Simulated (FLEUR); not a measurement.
# NaFeO2: which magnetic order is lowest, part 2 of 2

A self-consistent run ends on one state, which hangs on the start. Several orders of NaFeO2 are started in FLEUR and their energies compared.

FLEUR MaX-R8.1; PBE with U = 4.5 eV on Fe d; all-electron FLAPW, Dirac cores, scalar-relativistic bands.

So far, largest spin moment in the muffin-tin sphere (μB): step 2 (run 1 (ferro +)) 4.27; step 3 (order 2, typed as antiferro q=(1/2,1/2,1/2) +-) 4.26; step 4 (order 3, typed as antiferro q=(0,1/2,1/2) +-) 4.23; step 5 (run 4 (antiferro q=(0,0,1/2) +-)) 4.23.

**6. Order 5, typed as no spin polarisation**

A spinless run shows what the cell costs with no moments; under a U that can hold a penalty on part-filled orbitals beside the lost exchange.

The k list default-1 (kpts.xml, not shown) is a Γ-centred 10×10×10 mesh.

Contents of inp.xml:

```
<?xml version="1.0" encoding="UTF-8" standalone="no"?>
<fleurInput fleurInputVersion="0.39">
   <comment>
      NaFeO2
   </comment>
   <calculationSetup>
      <cutoffs Kmax="4.38" Gmax="13.1" GmaxXC="13.1" numbands="0"/>
      <scfLoop itmax="120" minDistance="0.0001" maxIterBroyd="15" imix="Anderson" alpha="0.05" precondParam="0.0" spinf="2.0" sdNocoIR="T"/>
      <coreElectrons ctail="T" frcor="F" kcrel="0" coretail_lmax="0"/>
      <xcFunctional name="pbe" relativisticCorrections="F"/>
      <magnetism jspins="1"/>
      <soc l_soc="F" theta="0.0" phi="0.0" spav="F"/>
      <expertModes spex="0" secvar="F"/>
      <geometryOptimization l_f="F" forcealpha="1.0" forcemix="BFGS" epsdisp="0.00001" epsforce="0.00001"/>
      <ldaU l_linMix="F" mixParam="0.05" spinf="1.0"/>
   </calculationSetup>
   <cell>
      <bzIntegration valenceElectrons="37.0" mode="hist" fermiSmearingEnergy="0.00183747">
         <kPointListSelection listName="default-1"/>
         <xi:include xmlns:xi="http://www.w3.org/2001/XInclude" href="kpts.xml"> </xi:include>
      </bzIntegration>
      <xi:include xmlns:xi="http://www.w3.org/2001/XInclude" href="sym.xml"> </xi:include>
      <bulkLattice scale="1.0">
         <bravaisMatrix>
            <row-1>    2.8516023809385609     1.6463734022510983    10.0855717271345586</row-1>
            <row-2>   -2.8516023809385609     1.6463734022510983    10.0855717271345586</row-2>
            <row-3>    0.0000000000000000    -3.2927468045021966    10.0855717271345586</row-3>
         </bravaisMatrix>
      </bulkLattice>
   </cell>
   <atomSpecies>
      <species name="Sodium (Na)" element="Na" atomicNumber="11">
         <mtSphere radius="2.8" gridPoints="925" logIncrement="0.012"/>
         <atomicCutoffs lmax="10" lnonsphr="8"/>
         <electronConfig flipSpins="F">
            <coreConfig>(1s1/2)</coreConfig>
            <valenceConfig>(2s1/2) (2p1/2) (2p3/2) (3s1/2)</valenceConfig>
            <stateOccupation state="(3s1/2)" spinUp="0.500000" spinDown="0.500000"/>
         </electronConfig>
         <energyParameters s="3" p="3" d="3" f="4"/>
         <lo type="SCLO" l="0" n="2" eDeriv="0"/>
         <lo type="SCLO" l="1" n="2" eDeriv="0"/>
      </species>
      <species name="Iron (Fe)" element="Fe" atomicNumber="26">
         <mtSphere radius="2.42" gridPoints="801" logIncrement="0.015"/>
         <atomicCutoffs lmax="10" lnonsphr="8"/>
         <electronConfig flipSpins="F">
            <coreConfig>(1s1/2) (2s1/2) (2p1/2) (2p3/2)</coreConfig>
            <valenceConfig>(3s1/2) (3p1/2) (3p3/2) (4s1/2) (3d3/2) (3d5/2)</valenceConfig>
            <stateOccupation state="(3d3/2)" spinUp="1.200000" spinDown="1.200000"/>
            <stateOccupation state="(3d5/2)" spinUp="1.800000" spinDown="1.800000"/>
         </electronConfig>
         <energyParameters s="4" p="4" d="3" f="4"/>
         <ldaU l="2" U="4.5" J="0.0" l_amf="F"/>
         <lo type="SCLO" l="0" n="3" eDeriv="0"/>
         <lo type="SCLO" l="1" n="3" eDeriv="0"/>
      </species>
      <species name="Oxygen (O)" element="O" atomicNumber="8">
         <mtSphere radius="1.37" gridPoints="453" logIncrement="0.023"/>
         <atomicCutoffs lmax="6" lnonsphr="4"/>
         <electronConfig flipSpins="F">
            <coreConfig>(1s1/2)</coreConfig>
            <valenceConfig>(2s1/2) (2p1/2) (2p3/2)</valenceConfig>
            <stateOccupation state="(2p1/2)" spinUp="0.666667" spinDown="0.666667"/>
            <stateOccupation state="(2p3/2)" spinUp="1.333333" spinDown="1.333333"/>
         </electronConfig>
         <energyParameters s="2" p="2" d="3" f="4"/>
      </species>
   </atomSpecies>
   <atomGroups>
      <atomGroup species="Sodium (Na)">
         <relPos label="                   1">.0000000000 .0000000000 .0000000000</relPos>
         <force calculate="T" relaxXYZ="TTT"/>
      </atomGroup>
      <atomGroup species="Iron (Fe)">
         <relPos label="                   2">1.000/2.000 1.000/2.000 1.000/2.000</relPos>
         <force calculate="T" relaxXYZ="TTT"/>
      </atomGroup>
      <atomGroup species="Oxygen (O)">
         <relPos label="                   3">-.2348611600 -.2348611600 -.2348611600</relPos>
         <relPos label="                   4">.2348611600 .2348611600 .2348611600</relPos>
         <force calculate="T" relaxXYZ="TTT"/>
      </atomGroup>
   </atomGroups>
   <output dos="F" band="F" slice="F">
      <bandDOS minEnergy="-.5*Htr" maxEnergy="0.5*Htr" sigma="0.015" storeEVData="T"/>
      <plotting iplot="0" polar="F">
         <plot TwoD="T" vec1="  1.0  0.0  0.0" vec2="  0.0  1.0  0.0" vec3="  0.0  0.0  1.0" zero="  0.0  0.0  0.0" file="plot"/>
      </plotting>
      <moessbauerParams electricFieldGradient="F" isomerShift="F" coreHyperfine="F" valenceHyperfine="F"/>
   </output>
</fleurInput>
```

Contents of crystal.txt:

```
NaFeO2
&input film=F cartesian=F /
1.50900299457  0.87122328512  5.33705471700
-1.50900299457  0.87122328512  5.33705471700
0.00000000000  -1.74244657024  5.33705471700
1.8897261246
1.0 1.0 1.0

4
11 0.00000000000  0.00000000000  0.00000000000
26 0.50000000000  0.50000000000  0.50000000000
8 0.76513884000  0.76513884000  0.76513884000
8 0.23486116000  0.23486116000  0.23486116000

&kpt div1=10 div2=10 div3=10 gamma=T /
```

On the command line:

```
$ OMP_NUM_THREADS=1 inpgen -f crystal.txt > inpgen.log  # inp.xml is then edited as shown
$ OMP_NUM_THREADS=1 mpirun -n 4 fleur_MPI > fleur.log
```

The job ended after 72 s (4 MPI ranks of Intel Xeon Platinum 8375C at 2.90GHz (Ice Lake), shared host; peak memory 0.31 GiB; 4.8 min of CPU time).

This step gave:

```yaml
free_energy: -43147.3343 eV
program_s_band_gap_on_this_mesh_in_a_metal_only_a_level_spacing: 0.004858 eV
final_state: non-magnetic (no spin polarisation)
```

It lies 2596 meV a seeded atom over the first start.

**7. Energies of the orders**

Free energies are divided by the number of seeded atoms, so that cells of unlike size compare. Wavevectors q in the names are fractions of the primitive cell's reciprocal vectors.

Orders:

```tsv
start	final state	typed order kept	energy over the lowest (meV a seeded atom)	largest sphere moment (μB)	net moment (μB a primitive cell)	mesh matched	CPU time (s)
ferro +	ferromagnetic	yes	9.236	4.266	5	yes	383.5
antiferro q=(1/2,1/2,1/2) +-	antiferromagnetic	yes	7.307	4.265	0	yes	3955
antiferro q=(0,1/2,1/2) +-	antiferromagnetic	yes	0.864	4.234	0	yes	5201
antiferro q=(0,0,1/2) +-	antiferromagnetic	yes	0	4.234	0	yes	2515
no spin polarisation	non-magnetic	-	2606	0	0	yes	285.8
```

**8. What came out**

| Property | Result |
| --- | --- |
| lowest state found | antiferromagnetic (typed antiferro q=(0,0,1/2) +-) |
| largest site spin moment | 4.23 μB |
| next finished state | antiferromagnetic, 0.864 meV a seeded atom higher |
| spinless run over the lowest (under a U no clean measure of the moments) | 2606 meV a seeded atom |

What this shows: The lowest state found is antiferromagnetic, reached from the start antiferro q=(0,0,1/2) +-, with moments up to 4.23 μB. The two lowest states lie so close that the mesh, the functional or spin–orbit coupling could swap them. Under a U a spinless run can be left with part-filled orbitals, which the U penalises, or fall into a low-spin state, so its energy is no clean measure of what the moments gain. Only 5 starts were tried; other patterns of signs, canted and longer-period orders were not.

[Logs and program files are shortened in this print: banners, set-up blocks, solver, clock and traceback lines can be left out without a mark of their own.]

[Logs are printed without paths, hosts, clocks, repeated set-up lines and the standing remarks that a program may print on its own settings, such as how far it seeks lower states.]

[Hosts, paths, dates, database ids (printed as entryN), source tags and the programs' standing remarks are cut or masked in the printed files.]

[Where a cell is said to come from a database of computed structures, the database is the Materials Project.]
